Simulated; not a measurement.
# Magnetic state of CoO from several starts

Aim: find out whether CoO carries moments, and which collinear order costs least.

Calculated with an electronic-structure code; PBE with U = 3.5 eV on Co d; plane-wave spin-polarised DFT, collinear, PAW, self-consistent single point; PAW set soft_1.

### Step 1. Starting point

Symmetry: I4/mmm, No. 139, tetragonal system. Conventional cell: a = 3.016 Å, b = 3.016 Å, c = 4.214 Å, α = 90.00°, β = 90.00°, γ = 90.00°. Co has 6 O at 2.11 to 2.13 Å nearest. Nearest to O lie 6 Co at 2.11 to 2.13 Å. Farther neighbours and most contacts between anions are not listed.

### Step 2. Run 1 (ferro +)

The density is converged from the given moments; the state reached depends on that start.

All moments start parallel, the simplest order.

input.yaml

```yaml
crystal:
  lattice:
    - [-1.508, 1.508, 2.1072475377]
    - [1.508, -1.508, 2.1072475377]
    - [1.508, 1.508, -2.1072475377]
  atoms:
    - { symbol: Co, position: [0.0, 0.0, 0.0], spin: 3.0 }
    - { symbol: O, position: [0.5, 0.5, 0.0] }
magnetization:
  spin_polarized: true
kpoints:
  mp_grid: { grid: [10, 10, 10] }
hamiltonian:
  xc: pbe
  hubbard:
    sites: [{ species: Co, l: d, u_eff: 3.5 }]
    projectors: ortho-atomic
  pseudopotentials: { kind: paw, paw: { folder: soft_1 } }
scf:
  occupations: { method: fermi_dirac, width: 0.05 }
checkpoint:
  write: ground.run
  compress: false
  write_wavefunctions: false
  write_every: 100000
```

Launch:

```
$ dft run input.yaml --threads 4 --pin off --max-ram 8192MiB --backend cpu --events-out ev --progress --plain --runs-dir out
```

Numbers of over 12 decimals in the logs are rounded to 6 here.

Log:

```text
Engine: dft, aarch64-unknown-linux-gnu
Pseudopotentials: kind: paw
Pseudopotential: Co, paw, valence charge 17, recommended cutoff 420 eV (normal), soft_1/Co.paw
Pseudopotential: O, paw, valence charge 6, recommended cutoff 420 eV (normal), soft_1/O.paw
Functional definition: PBE
  parameter kappa = 0.804
  parameter beta = 0.066725
  exchange = pbe_x(kappa = kappa, mu = beta*pi^2/3)
  correlation = pbe_c(beta = beta)
Crystal: 2 atoms, lattice volume = 19.168 Å³
Basis set: ecut = 420 eV, 339 PW (Γ)
Bands: 17, of which v1, the nominal top of the filled ones, is band 12 counted from 1 (11 counted from 0)
Symmetry: 16 space group operations
Space group: I4/mmm (ITA 139), of the structure as read, at distance tolerance 2.7e-5 Å
Magnetic group: BNS 139.531 (UNI 1191), of the structure as read, at distance tolerance 2.7e-5 Å
k-points: 102 of 1000
Non-local potential: Co, projectors of the file, l = 0: 3, l = 1: 2, l = 2: 3, l = 3: 1
Non-local potential: O, projectors of the file, l = 0: 2, l = 1: 2, l = 2: 1
PAW form: soft (Blöchl's): semilocal exchange-correlation on the pseudo side does not see the compensation charge
PAW one-centre angular grid: Co, 590 points (default); XC on 64 Gauss nodes
PAW one-centre angular grid: O, 110 points (default); XC on 64 Gauss nodes
Initial density: superposition of atomic densities (chi_scale 0.1, normalization cell, long waves kept (reshape's long-wave potential 0.00 eV rms))
Starting moments: Σ|m| = 3 μB on 1 of 2 sites
Initial wavefunctions: pseudopotential atomic-orbital guess
Functional: x = pbe(κ = 0.804, μ = 0.219515), c = pbe(β = 0.066725)
SCF iter   1: F=—  HF=-5691.737357 eV  |F-HF|=—  |Δ(HF+E_count)|=         —  Δρ=3.40e-1 (↑9.68e-2 ↓3.40e-1)  dr2=2.65e1  dr2_m=3.36e0  M=1.720 μB ∫|m|=1.720 μB  β_m=0.30  ethr=3.10e-3  ⟨swp⟩=5.2  Hψ=15545  notcnv=0
preconditioner: auto → none  [metal: Δε(μ)=0.005 eV  Ē_g=14.785 eV  σ=0.050 eV  W_gap=0.03  n_scr=8 (ndim 8)  ℏωp=32.8 eV  f_vac=0.000  D(μ)=3.84/eV (n_scr^D=64)  sad-step TF]
SCF iter   2: F=—  HF=-5690.122789 eV  |F-HF|=—  |Δ(HF+E_count)|=    1.61e0  Δρ=7.77e-2 (↑6.04e-2 ↓7.77e-2)  dr2=1.08e0  dr2_m=4.31e-1  M=3.000 μB ∫|m|=3.000 μB  β_m=1.00  ethr=3.10e-3  ⟨swp⟩=3.0  Hψ=9425  notcnv=0  defer=75
SCF iter   3: F=—  HF=-5690.013027 eV  |F-HF|=—  |Δ(HF+E_count)|=   1.10e-1  Δρ=2.51e-2 (↑2.51e-2 ↓1.93e-2)  dr2=1.62e-1  dr2_m=8.28e-3  M=3.000 μB ∫|m|=3.007 μB  β_m=0.30  ethr=3.10e-3  ⟨swp⟩=3.1  Hψ=8182  notcnv=0  defer=67
SCF iter   4: F=—  HF=-5690.245008 eV  |F-HF|=—  |Δ(HF+E_count)|=   2.32e-1  Δρ=2.51e-2 (↑7.94e-3 ↓2.51e-2)  dr2=1.01e-1  dr2_m=2.13e-2  M=2.919 μB ∫|m|=2.927 μB  β_m=0.30  ethr=7.04e-4  ⟨swp⟩=2.7  Hψ=7167  notcnv=0  defer=100
Mixer restart at iter 4: flushing history
spin-set hold released at iteration 4 (site moments contracting): the magnetisation degrees of freedom join the quasi-Newton model from the next iteration; the mixer history was flushed
SCF iter   5: F=—  HF=-5690.394072 eV  |F-HF|=—  |Δ(HF+E_count)|=   1.49e-1  Δρ=2.54e-2 (↑9.44e-3 ↓2.54e-2)  dr2=8.39e-2  dr2_m=2.50e-2  M=2.997 μB ∫|m|=3.008 μB  β_m=0.44  ethr=4.39e-4  ⟨swp⟩=2.3  Hψ=5897  notcnv=0  defer=113
SCF iter   6: F=—  HF=-5690.568559 eV  |F-HF|=—  |Δ(HF+E_count)|=   1.74e-1  Δρ=2.23e-2 (↑6.59e-3 ↓2.23e-2)  dr2=5.72e-2  dr2_m=1.83e-2  M=2.936 μB ∫|m|=2.947 μB  β_m=0.61  ethr=3.65e-4  ⟨swp⟩=2.6  Hψ=6757  notcnv=0  defer=120
SCF iter   7: F=—  HF=-5690.711924 eV  |F-HF|=—  |Δ(HF+E_count)|=   1.43e-1  Δρ=2.04e-2 (↑7.19e-3 ↓2.04e-2)  dr2=1.03e-1  dr2_m=1.14e-2  M=3.000 μB ∫|m|=3.014 μB  β_m=0.66  ethr=2.49e-4  ⟨swp⟩=3.0  Hψ=7660  notcnv=0  defer=124
SCF iter   8: F=—  HF=-5690.706711 eV  |F-HF|=—  |Δ(HF+E_count)|=   5.21e-3  Δρ=7.02e-3 (↑3.00e-3 ↓7.02e-3)  dr2=6.54e-3  dr2_m=3.48e-3  M=3.000 μB ∫|m|=3.013 μB  β_m=0.83  ethr=2.49e-4  ⟨swp⟩=2.2  Hψ=5492  notcnv=0  defer=125
SCF iter   9: F=—  HF=-5690.706839 eV  |F-HF|=—  |Δ(HF+E_count)|=   1.29e-4  Δρ=5.17e-3 (↑1.85e-3 ↓5.17e-3)  dr2=4.76e-3  dr2_m=1.34e-3  M=3.000 μB ∫|m|=3.013 μB  β_m=0.91  ethr=2.84e-5  ⟨swp⟩=1.0  Hψ=4501  notcnv=0  defer=125
[...]
SCF 1 converged in 14 iterations: F = -5690.706065 eV  dr2 = 1.58e-10
  greatest PAW one-centre occupation: 1.003 electrons in one spin orbital (limit 2), on the Co atom at site 0 (counted from 0), in its partial waves of l = 1
Symmetry: 4 space group operations
k-points: 282 of 1000
Initial density: read from a saved state, or passed on in memory by an earlier SCF of this step, an earlier step, the calling program or the single point that the run made first
Starting moments: Σ|m| = 3 μB on 1 of 2 sites; this step starts from the density that it was given
[...]
preconditioner: auto → none  [insulator: Δε(μ)=1.001 eV  Ē_g=14.885 eV  σ=0.050 eV  W_gap=1.00  n_scr=8 (ndim 8)  ℏωp=32.8 eV  f_vac=0.000  D(μ)=0.00/eV (n_scr^D=0)  ε∞_Penn≈5.9]
[...]
SCF 2 converged in 6 iterations: F = -5691.359277 eV  dr2 = 1.33e-9
[...]
preconditioner: auto → none  [insulator: Δε(μ)=1.285 eV  Ē_g=14.935 eV  σ=0.050 eV  W_gap=1.00  n_scr=8 (ndim 8)  ℏωp=32.8 eV  f_vac=0.000  D(μ)=0.00/eV (n_scr^D=0)  ε∞_Penn≈5.8]
SCF iter   2: F=-5691.359277 eV  HF=-5691.359277 eV  |F-HF|=4.37e-10  |Δ(HF+E_count)|=   3.46e-9  Δρ=2.27e-6 (↑1.67e-6 ↓2.27e-6)  dr2=2.67e-10  dr2_m=5.18e-10  M=3.000 μB ∫|m|=3.009 μB  ethr=6.42e-12  ⟨swp⟩=5.0  Hψ=32806  notcnv=0
SCF 3 converged in 2 iterations: F = -5691.359277 eV  dr2 = 2.67e-10
Initial wavefunctions: those read from a saved state, or passed on in memory by an earlier step or the calling program
iter 1 solved again at ethr=1.16e-12 eV; its pass at ethr=4.35e-6 eV (dr2=2.66e-10 eV) is discarded
SCF iter   1: F=—  HF=-5691.359277 eV  |F-HF|=—  |Δ(HF+E_count)|=         —  Δρ=2.27e-6 (↑1.67e-6 ↓2.27e-6)  dr2=2.66e-10  dr2_m=5.18e-10  M=3.000 μB ∫|m|=3.009 μB  ethr=1.16e-12  ⟨swp⟩=1.0  Hψ=57385  notcnv=0
SCF iter   2: F=—  HF=-5691.359277 eV  |F-HF|=—  |Δ(HF+E_count)|=   4.02e-7  Δρ=2.55e-5 (↑9.26e-6 ↓2.55e-5)  dr2=1.00e-7  dr2_m=2.26e-8  M=3.000 μB ∫|m|=3.009 μB  ethr=4.35e-6  ⟨swp⟩=1.0  Hψ=42129  notcnv=0
SCF iter   3: F=-5691.359277 eV  HF=-5691.359277 eV  |F-HF|=1.75e-8  |Δ(HF+E_count)|=   4.09e-7  Δρ=6.62e-6 (↑4.61e-6 ↓6.62e-6)  dr2=1.75e-8  dr2_m=3.27e-10  M=3.000 μB ∫|m|=3.009 μB  ethr=4.35e-10  ⟨swp⟩=1.0  Hψ=21458  notcnv=0
an SCF along what the orbitals of the run's state read of its open shells (or to have them read: on a GPU, or by another smearing), with 12 of the crystal's symmetry operations given up (282 k-points in place of 102), reached no lower state that the run goes on to. This is no proof of a minimum
Symmetry: 2 space group operations
k-points: 504 of 1000
iter 1 solved again at ethr=1.16e-12 eV; its pass at ethr=4.35e-6 eV (dr2=2.68e-10 eV) is discarded
SCF iter   1: F=—  HF=-5691.359277 eV  |F-HF|=—  |Δ(HF+E_count)|=         —  Δρ=2.27e-6 (↑1.67e-6 ↓2.27e-6)  dr2=2.68e-10  dr2_m=5.18e-10  M=3.000 μB ∫|m|=3.009 μB  ethr=1.16e-12  ⟨swp⟩=1.0  Hψ=102627  notcnv=0
SCF iter   2: F=—  HF=-5691.359277 eV  |F-HF|=—  |Δ(HF+E_count)|=   7.64e-7  Δρ=4.30e-5 (↑3.25e-5 ↓4.30e-5)  dr2=4.86e-7  dr2_m=3.55e-8  M=3.000 μB ∫|m|=3.009 μB  ethr=4.35e-6  ⟨swp⟩=1.0  Hψ=75350  notcnv=0
SCF iter   3: F=—  HF=-5691.359277 eV  |F-HF|=—  |Δ(HF+E_count)|=   7.61e-7  Δρ=1.01e-5 (↑8.50e-6 ↓1.01e-5)  dr2=4.24e-8  dr2_m=7.54e-10  M=3.000 μB ∫|m|=3.009 μB  ethr=4.35e-10  ⟨swp⟩=1.7  Hψ=43692  notcnv=0
SCF iter   4: F=-5691.359277 eV  HF=-5691.359277 eV  |F-HF|=5.98e-10  |Δ(HF+E_count)|=   4.53e-9  Δρ=1.31e-6 (↑1.09e-6 ↓1.31e-6)  dr2=6.57e-10  dr2_m=2.13e-11  M=3.000 μB ∫|m|=3.009 μB  ethr=2.41e-10  ⟨swp⟩=1.0  Hψ=38336  notcnv=0
an SCF along what the orbitals of the run's state read of its open shells (or to have them read: on a GPU, or by another smearing), with 14 of the crystal's symmetry operations given up (504 k-points in place of 102), reached no lower state that the run goes on to. This is no proof of a minimum
SCF converged after 2 iterations
Stability not told: the SCF's own minimisation came to no verdict on its close; the lowest value that the minimisation read is 4.9e-2 (residual 9.5e-4): no lower mode is shown, and none is ruled out
Magnetization: 3.0000 μB (13.0000 up, 10.0000 down)
Absolute magnetization: 3.0062 μB (∫|ρ↑−ρ↓|, with the PAW one-centre terms)
Spin contamination: 0.0032 ħ² per cell (⟨S²⟩ above its minimum at these occupations)
Per-site moments (μB) at R_I (Å): [(2.591696, 0.869240), (0.228193, 0.869240)]
Free energy (F): -5691.359277 eV
Harris-Foulkes:  -5691.359277 eV  (|F-HF|=4.37e-10)
Internal energy: -5691.359277 eV  (E = F + TS)
E sigma→0 (E₀):  -5691.359277 eV
Entropy (-TS):   -0.000000 eV (-0.000 meV/atom)
Fermi energy:    14.334743 eV
--- Per-component energies (eV) ---
  E_band       = -314.741681
  E_kinetic    = 455.197175
  E_local      = -3236.144705  (includes V_loc(G=0)·N_el)
  E_nonlocal   = 493.686206
  E_hartree    = 1396.472207
  E_xc         = -160.947374
  E_vxc        = -206.201500  (∫ρ·V_xc dr)
  E_hubbard    = 0.545786  (on-site DFT+U / exact-exchange correction)
  E_vhub       = -11.656870  (the Hubbard potential's part of the band-sum identity)
  E_paw        = -1738.177876  (= ΣΔE_a)
  E_vpaw       = -602.567081  (= ΣTr[D̂ρ^β])
  E_aug_tail   = 0.000733  (compensation charges beyond the density's cutoff)
  E_ewald      = -2901.991429
  E_smearing   = -0.000000  (= −TS)
  E_closure    = 0.000000  (closes the sum)
  Σ components = -5691.359277   (vs F -5691.359277, Δ=0.00e0)
--- Band table (eV; the first three rows and the last of 564) ---
  k-point 0 ↑: bands = [... 8 lower, 9.3709, 9.3990, 11.1775, 11.2389, 11.2657, 15.0465, 30.6913, 31.7923, ... 1 higher]
  k-point 1 ↑: bands = [... 8 lower, 9.2792, 9.3096, 11.2238, 11.2841, 11.3552, 16.0411, 28.9930, 31.0055, ... 1 higher]
  k-point 2 ↑: bands = [... 8 lower, 9.1085, 9.2051, 11.2210, 11.2767, 11.4651, 18.0008, 27.4119, 28.1477, ... 1 higher]
  k-point 281 ↓: bands = [... 8 lower, 10.3318, 12.0401, 15.6246, 15.9943, 16.3118, 20.8101, 24.6011, 26.2914, ... 1 higher]
Occupation matrices written to <dir>
```

It took 47 s on 4 threads of Arm Neoverse V1, shared host; peak memory 1.2 GiB; 2.9 min of CPU time.

The column dr2 measures how far the density is from self-consistency, as an energy; F and HF (Harris–Foulkes) agree once it is small.

Site moment by atom:

| atom | site moment (μB) |
| --- | --- |
| Co1 | 2.59 |
| O2 | 0.23 |

The run ends ferromagnetic, with moments up to 2.59 μB.

### Step 3. Order 2, typed as antiferro q=(1/2,1/2,1/2) +−

Wavevectors q are in fractions of the reciprocal vectors of the first cell as typed.

Now an order with opposed moments, at the same cutoff and smearing.

The shells start from the occupation matrices of the lowest run so far, in the hope that the orders share one orbital state.

The cell is doubled to 4 atoms to hold this order.

input.yaml

```yaml
crystal:
  lattice:
    - [-3.016, 3.016, 4.2144950754]
    - [0.0, 0.0, 4.2144950754]
    - [0.0, 3.016, 0.0]
  atoms:
    - { symbol: Co, position: [0.0, 0.0, 0.0], spin: 3.0 }
    - { symbol: Co, position: [0.5, 0.0, 0.0], spin: -3.0 }
    - { symbol: O, position: [0.0, 0.5, 0.0] }
    - { symbol: O, position: [0.5, 0.5, 0.0] }
magnetization:
  spin_polarized: true
kpoints:
  mp_grid: { grid: [5, 10, 10] }
hamiltonian:
  xc: pbe
  hubbard:
    occupation_matrices:
      a0_more:
        matrix:
          - [0.9964, 0.0, 0.0, 0.0, 0.0]
          - [0.0, 0.998, 0.0, 0.0, 0.0]
          - [0.0, 0.0, 0.998, 0.0, 0.0001]
          - [0.0, 0.0, 0.0, 0.998, 0.0]
          - [0.0, 0.0, 0.0001, 0.0, 0.9966]
      a0_less:
        matrix:
          - [0.1697, -0.0935, 0.0, -0.1392, 0.0]
          - [-0.0935, 0.334, 0.0, 0.4183, 0.0]
          - [0.0, 0.0, 0.9542, 0.0, -0.1691]
          - [-0.1392, 0.4183, 0.0, 0.6734, 0.0]
          - [0.0, 0.0, -0.1691, 0.0, 0.1644]
    sites:
      - { site: 0, l: d, u_eff: 3.5, starting_ns: [{ spin: up, occupation_matrix: a0_more }, { spin: down, occupation_matrix: a0_less }] }
      - { site: 1, l: d, u_eff: 3.5, starting_ns: [{ spin: up, occupation_matrix: a0_less }, { spin: down, occupation_matrix: a0_more }] }
    projectors: ortho-atomic
  pseudopotentials: { kind: paw, paw: { folder: soft_1 } }
scf:
  occupations: { method: fermi_dirac, width: 0.05 }
  lower_state_search: "off"
checkpoint:
  write: ground.run
  compress: false
  write_wavefunctions: false
  write_every: 100000
```

Log:

```text
Warning: crystal.symmetry: narrowed to the stabiliser of the occupation matrices — unitary ops 16 → 4, anti-unitary 16 → 4; lowered by the specified shells (site 0, l: d), (site 1, l: d); largest admitted image defect 8.9e-16, smallest excluded 6.2e-1 — at a splitting's scale: the group the occupation matrices' own texture admits
[...]
Crystal: 4 atoms, lattice volume = 38.336 Å³
Basis set: ecut = 420 eV, 727 PW (Γ)
Bands: 32, of which v1, the nominal top of the filled ones, is band 23 counted from 1 (22 counted from 0)
Symmetry: 4 space group operations
k-points: 156 of 500
[...]
Starting moments: Σ|m| = 6 μB on 2 of 4 sites
[...]
the translation (0.5, 0, 0) carries every atom to within crystal.symmetry.tolerance of an atom of its element with the starting moment reversed, but both spin channels are solved: the dense FFT box has an odd point count along it
SCF iter   1: F=—  HF=-11384.185160 eV  |F-HF|=—  |Δ(HF+E_count)|=         —  Δρ=1.70e-1 (↑1.70e-1 ↓1.70e-1)  dr2=2.59e1  dr2_m=2.13e0  M=0.000 μB ∫|m|=4.206 μB  β_m=0.30  ethr=3.10e-3  ⟨swp⟩=5.3  Hψ=36246  notcnv=0  defer=73
[...]
spin=Collinear: Kerker preconditioning applied to the charge; magnetization (m = ρ↑ − ρ↓) channel mixes plain (no charge-response kernel on spin).
SCF iter   2: F=—  HF=-11382.043351 eV  |F-HF|=—  |Δ(HF+E_count)|=    2.14e0  Δρ=5.38e-2 (↑5.38e-2 ↓5.38e-2)  dr2=9.77e-1  dr2_m=4.99e-1  M=-0.000 μB ∫|m|=5.653 μB  β_m=1.00  ethr=3.10e-3  ⟨swp⟩=3.0  Hψ=23403  notcnv=0  defer=640
[...]
SCF iter  13: F=-11382.686304 eV  HF=-11382.686304 eV  |F-HF|=7.09e-9  |Δ(HF+E_count)|=   6.66e-7  Δρ=4.32e-6 (↑4.32e-6 ↓3.88e-6)  dr2=1.04e-8  dr2_m=2.02e-9  M=0.000 μB ∫|m|=5.710 μB  ethr=2.17e-10  ⟨swp⟩=1.5  Hψ=28684  notcnv=0
SCF 1 converged in 13 iterations: F = -11382.686304 eV  dr2 = 1.04e-8
[...]
SCF converged after 13 iterations
Magnetization: 0.0000 μB (23.0000 up, 23.0000 down)
Absolute magnetization: 5.7101 μB (∫|ρ↑−ρ↓|, with the PAW one-centre terms)
[...]
Per-site moments (μB) at R_I (Å): [(2.582598, 0.869240), (-2.582597, 0.869240), (-0.074315, 0.869240), (0.074312, 0.869240)]
Free energy (F): -11382.686304 eV
[...]
Internal energy: -11382.686304 eV  (E = F + TS)
E sigma→0 (E₀):  -11382.686304 eV
Fermi energy:    14.528282 eV
[...]
--- Specified on-site occupations, and those of the state reported ---
  electrons in the specified blocks: 14.5654 specified, 14.5611 found
  site 0 (l=d) ↓: largest change of an orbital's occupation 0.0059; electrons 2.2957 specified, 2.2963 found; spectral distance 0.0075
  site 1 (l=d) ↑: largest change of an orbital's occupation 0.0059; electrons 2.2957 specified, 2.2963 found; spectral distance 0.0075
[...]
Occupation matrices written to <dir>
```

Wall time 8.5 s (4 threads); peak memory 0.58 GiB; 33 s of CPU time.

Site moment by atom:

| atom | site moment (μB) |
| --- | --- |
| Co1 | 2.58 |
| Co2 | -2.58 |
| O3 | -0.07 |
| O4 | 0.07 |

The run ends antiferromagnetic, with moments up to 2.58 μB, 8.06 meV an atom above the first run in free energy.

### Step 4. Run 3 (antiferro q=(0,1/2,0) +−)

The density is converged from the given moments; the state reached depends on that start.

To compare like with like, the orbital state of the lowest run so far is carried over.

The cell is doubled to 4 atoms to hold this order.

This run holds the same structure in another cell (a 5.996 → 2.998 Å, b 4.214 → 5.996 Å, c 3.016 → 2.998 Å, α 90.0 → 119.6°, β 59.8 → 119.6°, γ 45.3 → 90.7°).

Changes to input.yaml since step 3:

```diff
@@ -2,10 +2,10 @@
   lattice:
-    - [-3.016, 3.016, 4.2144950754]
-    - [0.0, 0.0, 4.2144950754]
-    - [0.0, 3.016, 0.0]
+    - [-1.508, 1.508, 2.1072475377]
+    - [3.016, -3.016, 4.2144950754]
+    - [1.508, 1.508, -2.1072475377]
   atoms:
     - { symbol: Co, position: [0.0, 0.0, 0.0], spin: 3.0 }
-    - { symbol: Co, position: [0.5, 0.0, 0.0], spin: -3.0 }
-    - { symbol: O, position: [0.0, 0.5, 0.0] }
-    - { symbol: O, position: [0.5, 0.5, 0.0] }
+    - { symbol: Co, position: [0.0, 0.5, 0.0], spin: -3.0 }
+    - { symbol: O, position: [0.5, 0.25, 0.0] }
+    - { symbol: O, position: [0.5, 0.75, 0.0] }
 magnetization:
@@ -13,3 +13,3 @@
 kpoints:
-  mp_grid: { grid: [5, 10, 10] }
+  mp_grid: { grid: [10, 5, 10] }
 hamiltonian:
```

Log:

```text
[...]
Crystal: 4 atoms, lattice volume = 38.336 Å³
Basis set: ecut = 420 eV, 711 PW (Γ)
Bands: 32, of which v1, the nominal top of the filled ones, is band 23 counted from 1 (22 counted from 0)
Symmetry: 4 space group operations
[...]
k-points: 141 of 500
[...]
Starting moments: Σ|m| = 6 μB on 2 of 4 sites
[...]
Free energy (F): -11382.915299 eV
[...]
Internal energy: -11382.915299 eV  (E = F + TS)
E sigma→0 (E₀):  -11382.915299 eV
Fermi energy:    14.183578 eV
[...]
--- Specified on-site occupations, and those of the state reported ---
  electrons in the specified blocks: 14.5654 specified, 14.6332 found
[...]
Occupation matrices written to <dir>
[key lines of the parts left out:]
SCF converged after 16 iterations
Magnetization: 0.0000 μB (23.0000 up, 23.0000 down)
```

Wall time 8.4 s (4 threads); peak memory 0.55 GiB.

Site moment by atom:

| atom | site moment (μB) |
| --- | --- |
| Co1 | 2.52 |
| Co2 | -2.52 |
| O3 | 0.00 |
| O4 | 0.00 |

The run ends antiferromagnetic, with moments up to 2.52 μB, 49.2 meV an atom below the first run in free energy.

(Continued in part 2 of 2.)

[Logs and program files are shortened in this print: banners, set-up blocks, solver, clock and traceback lines can be left out without a mark of their own.]

[Logs are printed without paths, hosts, clocks, repeated set-up lines and the standing remarks that a program may print on its own settings, such as how far it seeks lower states.]

[Hosts, paths, dates, database ids (printed as entryN), source tags and the programs' standing remarks are cut or masked in the printed files.]

[Where a cell is said to come from a database of computed structures, the database is the Materials Project.]
